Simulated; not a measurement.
## The gap of CsGeBr3 (R3m): a ladder of methods and an error budget

The study climbs from cheap functionals to G0W0 on CsGeBr3 (R3m) and then asks what each convergence step is worth.

Method: density functionals, hybrids, G0W0, plane waves, PAW.

### 1. The starting structure

Symmetry: R3m, No. 160, trigonal system. Conventional cell: a = 7.939 Å, b = 7.939 Å, c = 10.005 Å, α = 90.00°, β = 90.00°, γ = 120.00°. Nearest to Cs lie 12 Br at 3.97 to 4.09 Å. Nearest to Ge lie 6 Br at 2.55 to 3.14 Å. Nearest to Br lie 2 Ge at 2.55 to 3.14 Å and 4 Cs at 3.97 to 4.09 Å. Farther neighbours and most contacts between anions are not listed.

The cell and positions are those that the Materials Project relaxed with its own functionals (PBE, PBE+U or r2SCAN), kept fixed. At the settings of the band run the largest force is still 0.17 eV/Å. Spin-orbit coupling is left out unless a step names it. The default PAW set here is soft_2. Its files were made with PBE.

### 2. PBE bands

Levels along a band path, at the cheap level, show where the edges lie and whether the meshes to come will hold them.

This step: DFT, PBE, plane waves, PAW.

File input.yaml:

```yaml
crystal:
  lattice:
    - [3.9692828316, 2.2916665113, 3.3349688208]
    - [-3.9692828316, 2.2916665113, 3.3349688208]
    - [0.0, -4.5833330226, 3.3349688208]
  atoms:
    - { symbol: Cs, position: [0.00130404, 0.00130404, 0.00130404] }
    - { symbol: Ge, position: [0.47708291, 0.47708291, 0.47708291] }
    - { symbol: Br, position: [0.02866813, 0.50547246, 0.50547246] }
    - { symbol: Br, position: [0.50547246, 0.50547246, 0.02866813] }
    - { symbol: Br, position: [0.50547246, 0.02866813, 0.50547246] }
kpoints:
  mp_grid: { grid: [4, 4, 4] }
  band_path:
    path:
      - [[0.0, 0.0, 0.0], [0.5, 0.5, 0.5], [0.5185381912776, 0.4814618087224, 0.5]]
      - [[0.5000000000017, -0.481461808723, 0.4814618087213], [0.5000000000003, -8.921471206629e-13, 6.37240267667e-13], [0.0, 0.0, 0.0], [0.4907309043624, -0.4907309043624, 9.217444568505e-18]]
      - [[0.5092690956397, -2.832727177203e-13, 0.4907309043606], [0.5000000000009, -2.548597625659e-13, 0.4999999999994], [0.0, 0.0, 0.0]]
    npoints: 10
hamiltonian:
  xc: pbe
scf:
  occupations: { method: fermi_dirac, width: 0.02 }
  n_extra_bands: 5
output:
  forces: true
  stress: true
  eigenvalues: true
  write_density: true
  write_potential: true
  elf: true
  volumetric_format: npy
```

Launch:

```
> dft run input.yaml --threads 3 --pin off --max-ram 64512MiB --backend cuda --events-out ev --progress --plain --runs-dir out --devices 1 --max-vram 24GiB  # rebuilt from the run's record
```

Numbers of over 12 decimals in the logs are rounded to 6 here.

Output:

```text
scf.n_extra_bands = 5 over 22 filled bands (N_el = 44.0): the run solves 27 bands
GPUs: using 1 of 1 available (devices: 1).
Engine: dft, x86_64-unknown-linux-gnu
Pseudopotentials: kind: paw
Pseudopotential: Cs, paw, valence charge 9, recommended cutoff 420 eV (normal), Cs.paw
Pseudopotential: Ge, paw, valence charge 14, recommended cutoff 420 eV (normal), Ge.paw
Pseudopotential: Br, paw, valence charge 7, recommended cutoff 420 eV (normal), Br.paw
Functional definition: PBE
  parameter kappa = 0.804
  parameter beta = 0.066725
  exchange = pbe_x(kappa = kappa, mu = beta*pi^2/3)
  correlation = pbe_c(beta = beta)
device memory: the entry about to start is reckoned to put 1.5 GiB on a device that reports 76.8 GiB free (of which the cap on the GPU budget leaves the run 24.0 GiB)
GPU FFT provider: cuFFT
GPU libraries: cuBLAS 13.8.2, cuFFT 12.4.0, cuSOLVER 12.3.4
Crystal: 5 atoms, lattice volume = 182.015 Å³
Basis set: ecut = 420 eV, 3569 PW (Γ), exchange–correlation on 80×80×80 points (8 copies of the dense FFT grid, shifted against one another)
Bands: 27, of which v1, the nominal top of the filled ones, is band 22 counted from 1 (21 counted from 0)
Symmetry: 6 space group operations
Space group: R3m (ITA 160), of the structure as read, at distance tolerance 5.7e-5 Å
k-points: 13 of 64 (time reversal used)
Non-local potential: Cs, projectors of the file, l = 0: 3, l = 1: 2, l = 2: 2, l = 3: 2
Non-local potential: Ge, projectors of the file, l = 0: 2, l = 1: 2, l = 2: 3, l = 3: 1
Non-local potential: Br, projectors of the file, l = 0: 2, l = 1: 2, l = 2: 2
PAW form: soft (Blöchl's): semilocal exchange-correlation on the pseudo side does not see the compensation charge
PAW one-centre angular grid: Cs, 194 points (default); XC on 64 Gauss nodes
PAW one-centre angular grid: Ge, 590 points (default); XC on 64 Gauss nodes
PAW one-centre angular grid: Br, 110 points (default); XC on 64 Gauss nodes
Initial density: superposition of atomic densities (neutral atoms: chi_scale 0, normalization atom), corrected by the library's trained network
Initial wavefunctions: pseudopotential atomic-orbital guess
GPU buffer pool allocated for 64000 grid points (all kernels)
GPU transforms: local potential and band sums: pruned to the plane-wave sphere, on 40×40×40
Functional: x = pbe(κ = 0.804, μ = 0.219515), c = pbe(β = 0.066725)
SCF iter   1: F=—  HF=-18320.940757 eV  |F-HF|=—  |Δ(HF+E_count)|=         —  Δρ=1.07e-3  dr2=2.96e-3  ethr=1.77e-3  ⟨swp⟩=9.1  Hψ=1920  notcnv=0
preconditioner: auto → Resta (q_TF=auto, 2.153 Å⁻¹)  ε∞=3.3  [insulator: Δε(μ)=1.226 eV  Ē_g=10.362 eV  σ=0.020 eV  W_gap=1.00  n_scr=26 (ndim 8)  ℏωp=15.6 eV  f_vac=0.040  D(μ)=0.00/eV (n_scr^D=0)  ε∞_Penn≈3.3]
SCF iter   2: F=—  HF=-18320.941113 eV  |F-HF|=—  |Δ(HF+E_count)|=   3.56e-4  Δρ=5.04e-4  dr2=3.51e-4  ethr=6.74e-6  ⟨swp⟩=3.8  Hψ=1006  notcnv=0  defer=13
SCF iter   3: F=—  HF=-18320.941212 eV  |F-HF|=—  |Δ(HF+E_count)|=   9.90e-5  Δρ=1.58e-4  dr2=3.26e-5  ethr=7.98e-7  ⟨swp⟩=2.5  Hψ=585  notcnv=0  defer=13
SCF iter   4: F=—  HF=-18320.941216 eV  |F-HF|=—  |Δ(HF+E_count)|=   4.01e-6  Δρ=3.59e-5  dr2=2.52e-6  ethr=7.42e-8  ⟨swp⟩=2.0  Hψ=624  notcnv=0  defer=13
SCF iter   5: F=—  HF=-18320.941218 eV  |F-HF|=—  |Δ(HF+E_count)|=   1.98e-6  Δρ=1.43e-5  dr2=4.60e-7  ethr=5.72e-9  ⟨swp⟩=2.0  Hψ=618  notcnv=0  defer=13
SCF iter   6: F=-18320.941218 eV  HF=-18320.941218 eV  |F-HF|=3.09e-8  |Δ(HF+E_count)|=   3.67e-7  Δρ=3.45e-6  dr2=2.38e-8  ethr=2.27e-10  ⟨swp⟩=15.2  Hψ=3335  notcnv=0
SCF 1 converged in 6 iterations: F = -18320.941218 eV  dr2 = 2.38e-8
[...]
device memory: the entry about to start is reckoned to put 4.2 GiB on a device that reports 72.0 GiB free (of which the cap on the GPU budget leaves the run 24.0 GiB)
NSCF: frozen V_eff on 73 k-points, pencils in batches of 32, up to order 120
SCF converged after 6 iterations
Free energy (F): -18320.941218 eV
Harris-Foulkes:  -18320.941218 eV  (|F-HF|=3.09e-8)
Internal energy: -18320.941218 eV  (E = F + TS)
E sigma→0 (E₀):  -18320.941218 eV
Fermi energy:    4.626920 eV
--- Per-component energies (eV) ---
  E_band       = -321.967390
  E_kinetic    = 651.013092
  E_local      = -4109.472048  (includes V_loc(G=0)·N_el)
  E_nonlocal   = 654.228316
  E_hartree    = 1670.035511
  E_xc         = -1042.898186
  E_vxc        = -500.743628  (∫ρ·V_xc dr)
  E_paw        = -13820.436472  (= ΣΔE_a)
  E_vpaw       = -357.062856  (= ΣTr[D̂ρ^β])
  E_aug_tail   = 0.000284  (compensation charges beyond the density's cutoff)
  E_ewald      = -2323.411715
  E_smearing   = -0.000000  (= −TS)
  E_closure    = 0.000000  (closes the sum)
  Σ components = -18320.941218   (vs F -18320.941218, Δ=0.00e0)
--- Forces (eV/Å), atoms counted from 1 ---
  atom   1  Cs    -0.00000000     0.00000000    -0.00254220
  atom   2  Ge     0.00000000    -0.00000000     0.16995860
  atom   3  Br    -0.09123699    -0.05267570    -0.05579937
  atom   4  Br    -0.00000000     0.10535141    -0.05579937
  atom   5  Br     0.09123699    -0.05267570    -0.05579937
  max |Σ_I F_I| component: 1.83e-5 eV/Å
--- Stress (GPa, compression-positive) ---
        0.967873       0.000000       0.000000
        0.000000       0.967873       0.000000
        0.000000       0.000000       0.975134
  P = ⅓ Tr σ = 0.9703 GPa (9.703 kbar)
--- Band table (eV; the first three rows and the last of 13) ---
  k-point 0: bands = [... 18 lower, 1.6646, 1.7952, 1.7952, 1.8502, 7.0819, 7.9391, 7.9391, 8.1683, ... 1 higher]
  k-point 1: bands = [... 18 lower, 1.6043, 1.6057, 1.7252, 1.9649, 7.6248, 7.7559, 8.3704, 8.4190, ... 1 higher]
  k-point 2: bands = [... 18 lower, 1.5365, 1.5388, 1.6598, 2.4388, 6.1924, 8.5539, 8.6794, 8.9903, ... 1 higher]
  k-point 12: bands = [... 18 lower, 2.1484, 2.1484, 2.1643, 4.0210, 5.2329, 5.4342, 5.4342, 8.5895, ... 1 higher]
```

It took 11 s on 1 × NVIDIA H100 80GB HBM3 (shared by 3 runs) with 3 threads of AMD EPYC 7R13 (Zen 3), shared host; peak memory 1 GiB.

Reading the cycles: dr2 is the Hartree energy of the density residual (eV), the measure of convergence; HF is the Harris–Foulkes estimate of the energy, which meets the free energy F at convergence.

This step gave:

- pressure: 0.9703 GPa
- filled bands: 22
- gap: 1.212 eV
- valence top at: T
- conduction bottom at: T
- least direct gap: 1.212 eV

The gap is direct, at (0.500, 0.500, 0.500).

The electronic bands at the labelled points (eV, zero at the top of the highest nominally filled band):

| point | band 19 | band 20 | band 21 | band 22 | band 23 | band 24 | band 25 | band 26 |
| --- | --- | --- | --- | --- | --- | --- | --- | --- |
| Γ | -2.36 | -2.23 | -2.23 | -2.17 | 3.06 | 3.92 | 3.92 | 4.15 |
| halfway | -2.15 | -2.15 | -2.12 | -1.85 | 3.26 | 3.28 | 3.28 | 4.41 |
| T | -1.87 | -1.87 | -1.86 | 0.00 | 1.21 | 1.41 | 1.41 | 4.57 |
| halfway | -1.87 | -1.87 | -1.86 | 0.00 | 1.21 | 1.42 | 1.42 | 4.57 |
| H2 | -1.88 | -1.88 | -1.86 | -0.02 | 1.22 | 1.42 | 1.44 | 4.57 |
| jump to H0 | -1.88 | -1.88 | -1.86 | -0.02 | 1.22 | 1.42 | 1.44 | 4.57 |
| halfway | -2.31 | -2.23 | -2.07 | -1.17 | 1.81 | 3.18 | 3.47 | 4.85 |
| L | -2.48 | -2.48 | -2.36 | -1.58 | 2.17 | 4.53 | 4.66 | 4.97 |
| halfway | -2.42 | -2.42 | -2.30 | -2.06 | 3.60 | 3.73 | 4.35 | 4.40 |
| Γ | -2.36 | -2.23 | -2.23 | -2.17 | 3.06 | 3.92 | 3.92 | 4.15 |
| halfway | -2.52 | -2.38 | -2.27 | -1.85 | 3.37 | 3.72 | 4.22 | 4.63 |
| S0 | -2.58 | -2.54 | -1.88 | -0.77 | 1.71 | 1.89 | 4.65 | 5.21 |
| jump to S2 | -2.58 | -2.54 | -1.88 | -0.77 | 1.71 | 1.89 | 4.65 | 5.21 |
| halfway | -2.58 | -2.54 | -1.88 | -0.77 | 1.71 | 1.88 | 4.65 | 5.21 |
| F | -2.58 | -2.54 | -1.88 | -0.77 | 1.71 | 1.88 | 4.65 | 5.21 |
| halfway | -2.48 | -2.37 | -2.13 | -1.93 | 3.42 | 3.49 | 4.19 | 4.65 |
| Γ | -2.36 | -2.23 | -2.23 | -2.17 | 3.06 | 3.92 | 3.92 | 4.15 |

Valence density in the ac plane of the conventional cell at fractional y = 0.000, with atoms of Cs and Ge and Br within 0.2 Å of it. It is the smooth field of the valence electrons, not physical close to the nuclei.

Values in e/Å³, 13 rows by 16 columns, each cell a mean:
```
 1  1  0  0  0  0  1  1  1  1  0  0  0  0  1  1
 0  0  0  0  0  0  0  0  0  0  0  0  0  0  0  0
 0  0  0  0  0  0  0  0  0  0  0  0  0  0  0  0
 0  0  0  0  0  0  0  0  0  0  0  0  0  0  0  0
 0  0  0  0  0  0  0  0  0  0  0  0  0  0  0  0
 1  0  0  0  0  0  0  0  0  0  0  0  0  0  0  1
22  2  0  0  0  0  0  0  0  0  0  0  0  0  1 13
 4  1  0  0  0  0  0  0  0  0  0  0  0  0  0  3
 0  0  0  0  0  0  0  0  0  0  0  0  0  0  0  0
 0  0  0  0  0  0  0  0  0  0  0  0  0  0  0  0
 0  0  0  0  0  0  0  0  0  0  0  0  0  0  0  0
 1  0  0  0  0  0  0  1  1  0  0  0  0  0  0  1
 1  1  0  0  0  0  1  1  1  1  0  0  0  0  1  1
```
Columns run along a (7.9 Å), rows up along c (10.0 Å), edges of the conventional cell, whose origin can differ from the input's. Atoms in or near the plane, at fractional coordinates: Cs at (0.00, 0.00), Ge at (0.00, 0.48), Br at (0.49, 0.01).

ELF in the ac plane of the conventional cell at fractional y = 0.000, with atoms of Cs and Ge and Br within 0.2 Å of it. It is the smooth field of the valence electrons, not physical close to the nuclei.

Ten even steps from '_' (0.00) to '@' (0.88), each cell a mean:
```
::**@@@@--__::##@@@@++==%%@@@@++__..##@@%%--
%%@@@@##::__..++%%@@@@@@@@@@##--____++@@@@@@
@@%%##--______..==**%%%%##++::______..++%%@@
++--..____________..----::..____________::==
______..::==--::____________..--==--..______
____..--**####**--________::==######++::____
____..++##@@@@%%++::____..==##%%@@%%**--____
____..==##@@@@%%**::____..==%%@@@@%%**::____
--....::++%%%%%%++::____..==##%%%%##==....::
##++--..::++**++--..______::++**++--..::==**
++**++::..........__________..........==**++
..--++--..__________________________::====::
....==--::::::::..__________..::::::--==--__
..::--====******--..______::++****++==----::
------++##%%%%%%++::______==##%%%%%%**==----
..::--**%%@@@@%%**::______==##@@@@%%##==::..
__..--**%%@@@@%%++..______--##%%@@%%##==..__
____::++##%%##**::________..==##%%%%**--..__
______::==++--..____________..::====--..____
..________..______::----::..______________..
##**==..______::==##%%%%##**--________::++##
@@@@%%++..__..++%%@@@@@@@@@@##--____--##@@@@
**%%@@%%--__::##@@@@++--##@@@@++__..**@@@@##
__++@@@@==__--%%@@%%..__==@@@@++__..##@@%%..
```
Columns run along a (7.9 Å), rows up along c (10.0 Å), edges of the conventional cell, whose origin can differ from the input's. Atoms in or near the plane, at fractional coordinates: Cs at (0.00, 0.00), Ge at (0.00, 0.48), Br at (0.49, 0.01).

### 3. LDA

Another semilocal functional, at almost no cost, to see the spread among them.

This step: DFT, LDA, plane waves, PAW.

input.yaml, the sections that differ from step 2:

```yaml
kpoints:
  mp_grid: { grid: [4, 4, 4] }
  band_path:
    path:
      - [0.0, 0.0, 0.0]
      - [0.5, 0.5, 0.5]
      - [0.5185381913, 0.4814618087, 0.5]
      - [0.5, -0.4814618087, 0.4814618087]
      - [0.5, 0.0, 0.0]
      - [0.4907309044, -0.4907309044, 0.0]
      - [0.5092690956, 0.0, 0.4907309044]
      - [0.5, 0.0, 0.5]
    npoints: 1
hamiltonian:
  xc: lda
scf:
  occupations: { method: fixed }
  n_extra_bands: 5
# crystal, output: as in step 2
```

Output:

```text
[...]
GPUs: using 1 of 1 available (devices: 1).
[...]
GPU FFT provider: cuFFT
GPU libraries: cuBLAS 13.8.2, cuFFT 12.4.0, cuSOLVER 12.3.4
Crystal: 5 atoms, lattice volume = 182.015 Å³
Basis set: ecut = 420 eV, 3569 PW (Γ)
Bands: 27, of which v1, the nominal top of the filled ones, is band 22 counted from 1 (21 counted from 0)
Symmetry: 6 space group operations
[...]
k-point 0: bands = [... 18 lower, 1.3770, 1.5098, 1.5098, 1.5595, 6.4005, 7.3775, 7.3775, 7.7062, ... 1 higher]
  k-point 1: bands = [... 18 lower, 1.3085, 1.3115, 1.4363, 1.6542, 7.0623, 7.2433, 7.8113, 7.8782, ... 1 higher]
  k-point 2: bands = [... 18 lower, 1.2379, 1.2417, 1.3672, 2.1013, 5.7708, 7.9755, 8.2310, 8.5192, ... 1 higher]
  k-point 12: bands = [... 18 lower, 1.8746, 1.8746, 1.8916, 3.6514, 4.7746, 4.9848, 4.9848, 7.9704, ... 1 higher]
[key lines of the parts left out:]
SCF converged after 7 iterations
Free energy (F): -17807.551939 eV
Fermi energy:    3.651433 eV
P = ⅓ Tr σ = -1.7744 GPa (-17.744 kbar)
```

Elapsed: 3.3 s, on 1 × NVIDIA H100 80GB HBM3 (shared by 3 runs) with 3 threads; peak memory 0.94 GiB; 2.9 s of CPU time.

This step gave:

```yaml
pressure: -1.774 GPa
gap: 1.123 eV
valence_top_at: T
conduction_bottom_at: T
least_direct_gap: 1.123 eV
```

The gap stands −0.09 eV against PBE.

### 4. PBE+SOC

The many-body steps leave out spin-orbit coupling, so its effect is taken from a two-component run, with twice the bands.

This step: DFT, PBE with spin-orbit coupling, plane waves, PAW.

input.yaml: that of step 3 with these lines changed.

```diff
@@ -25,6 +25,9 @@
 hamiltonian:
-  xc: lda
+  xc: pbe
 scf:
-  occupations: { method: fixed }
-  n_extra_bands: 5
+  occupations: { method: fermi_dirac, width: 0.02 }
+  n_extra_bands: 10
+magnetization:
+  noncollinear: true
+  spin_orbit: true
 output:
@@ -33,5 +36 @@
   eigenvalues: true
-  write_density: true
-  write_potential: true
-  elf: true
-  volumetric_format: npy
```

Output:

```text
[...]
GPUs: using 1 of 1 available (devices: 1).
[...]
non-collinear run that drives no moment, with spin-orbit: no starting moment large enough to seed its density (crystal.atoms[].spin), no starting occupations that ask for one, no magnetisation constraint and no magnetic field, so the semilocal B_xc is pinned to zero
[...]
k-point 0: bands = [... 40 lower, 1.9656, 1.9656, 2.0001, 2.0001, 7.0813, 7.0813, 7.9357, 7.9357, ... 6 higher]
  k-point 1: bands = [... 40 lower, 1.7761, 1.8499, 1.9947, 2.1064, 7.6092, 7.6344, 7.7514, 7.7591, ... 6 higher]
  k-point 2: bands = [... 40 lower, 1.7478, 1.7478, 2.4691, 2.4691, 6.1935, 6.1935, 8.5471, 8.5471, ... 6 higher]
  k-point 12: bands = [... 40 lower, 2.2554, 2.2554, 4.0387, 4.0387, 5.2119, 5.2119, 5.4138, 5.4138, ... 6 higher]
[key lines of the parts left out:]
SCF converged after 8 iterations
Magnetization: |M| = 0.0000 μB,  M = (+0.0000, +0.0000, +0.0000) μB
Free energy (F): -18326.371849 eV
Fermi energy:    4.625289 eV
P = ⅓ Tr σ = 0.9779 GPa (9.779 kbar)
```

Run time: 4.5 s. Hardware: 1 × NVIDIA H100 80GB HBM3 (shared by 3 runs) with 3 threads; peak memory 1.1 GiB.

This step gave:

```yaml
pressure: 0.9779 GPa
gap: 1.173 eV
valence_top_at: T
conduction_bottom_at: T
least_direct_gap: 1.173 eV
```

The gap stands −0.04 eV against PBE.

### 5. r2SCAN

r2SCAN sits between gradient functionals and hybrids in what it does to gaps, at little more than semilocal cost.

This step: DFT, r2SCAN, plane waves, PAW.

input.yaml: that of step 4 with these lines changed.

```diff
@@ -25,9 +25,6 @@
 hamiltonian:
-  xc: pbe
+  xc: r2scan
 scf:
-  occupations: { method: fermi_dirac, width: 0.02 }
-  n_extra_bands: 10
-magnetization:
-  noncollinear: true
-  spin_orbit: true
+  occupations: { method: fixed }
+  n_extra_bands: 5
 output:
@@ -36 +33,5 @@
   eigenvalues: true
+  write_density: true
+  write_potential: true
+  elf: true
+  volumetric_format: npy
```

Output:

```text
[...]
GPUs: using 1 of 1 available (devices: 1).
[...]
GPU FFT provider: cuFFT
GPU libraries: cuBLAS 13.8.2, cuFFT 12.4.0, cuSOLVER 12.3.4
Crystal: 5 atoms, lattice volume = 182.015 Å³
Basis set: ecut = 500 eV, 4639 PW (Γ), exchange–correlation on 180×180×180 points (64 copies of the dense FFT grid, shifted against one another)
[...]
k-point 0: bands = [... 18 lower, 1.2579, 1.3914, 1.3914, 1.4637, 7.3574, 8.0566, 8.0566, 8.3229, ... 1 higher]
  k-point 1: bands = [... 18 lower, 1.2017, 1.2024, 1.3215, 1.6090, 7.7230, 8.0192, 8.5100, 8.5483, ... 1 higher]
  k-point 2: bands = [... 18 lower, 1.1308, 1.1377, 1.2558, 2.1375, 6.2344, 8.7417, 8.8726, 9.1191, ... 1 higher]
  k-point 12: bands = [... 18 lower, 1.7522, 1.7522, 1.7678, 3.8131, 5.3011, 5.4877, 5.4877, 8.9250, ... 1 higher]
[key lines of the parts left out:]
SCF converged after 6 iterations
Free energy (F): -18373.592927 eV
Fermi energy:    3.813063 eV
P = ⅓ Tr σ = 0.1233 GPa (1.233 kbar)
```

Elapsed: 5.7 s, on 1 × NVIDIA H100 80GB HBM3 (shared by 3 runs) with 3 threads; peak memory 1.2 GiB; 4.2 s of CPU time.

Numbers from this step:

```yaml
pressure: 0.1233 GPa
gap: 1.488 eV
valence_top_at: T
conduction_bottom_at: T
least_direct_gap: 1.488 eV
```

The gap stands +0.28 eV against PBE.

### 6. HSE06

The screened hybrid is the usual rung above semilocal functionals: a quarter of exact exchange, cut off beyond a few ångström.

This step: DFT, HSE06, plane waves, PAW.

input.yaml: that of step 5 with these lines changed.

```diff
@@ -25,3 +25,3 @@
 hamiltonian:
-  xc: r2scan
+  xc: hse06
 scf:
```

Output:

```text
[...]
P = ⅓ Tr σ = 0.4198 GPa (4.198 kbar)
--- Band table (eV; the first three rows and the last of 13) ---
  k-point 0: bands = [... 18 lower, 0.7824, 0.9581, 0.9581, 1.0309, 7.3940, 8.2450, 8.2450, 8.5435, ... 1 higher]
  k-point 1: bands = [... 18 lower, 0.7265, 0.7556, 0.8796, 1.2289, 8.0080, 8.1146, 8.6961, 8.7479, ... 1 higher]
  k-point 2: bands = [... 18 lower, 0.6622, 0.6728, 0.8066, 1.8504, 6.4910, 8.9326, 9.1386, 9.4122, ... 1 higher]
  k-point 12: bands = [... 18 lower, 1.3125, 1.3125, 1.3243, 3.6594, 5.4783, 5.6745, 5.6745, 8.9298, ... 1 higher]
[key lines of the parts left out:]
Free energy (F): -18332.392479 eV
Fermi energy:    3.659353 eV
```

Elapsed: 39 s, on 1 × NVIDIA H100 80GB HBM3 (shared by 3 runs) with 3 threads; peak memory 3.4 GiB; 70 s of CPU time.

This step gave:

- gap: 1.819 eV
- valence top at: T
- conduction bottom at: T
- least direct gap: 1.819 eV

The gap stands +0.61 eV against PBE.

[end of part 1 of 3]

[Paths, hosts, dates, memory and timing lines, banners, echoed tables and standing remarks are left out of the program output.]

[Logs are printed without paths, hosts, clocks, repeated set-up lines and the standing remarks that a program may print on its own settings, such as how far it seeks lower states.]

[Runs of the session that timed out or met a known fault of the program may be left out.]

[Cells called generated may have been cut or substituted from an entry of the Crystallography Open Database or the Materials Project.]

[Hosts, paths, dates, database ids (printed as entryN), source tags and the programs' standing remarks are cut or masked in the printed files.]
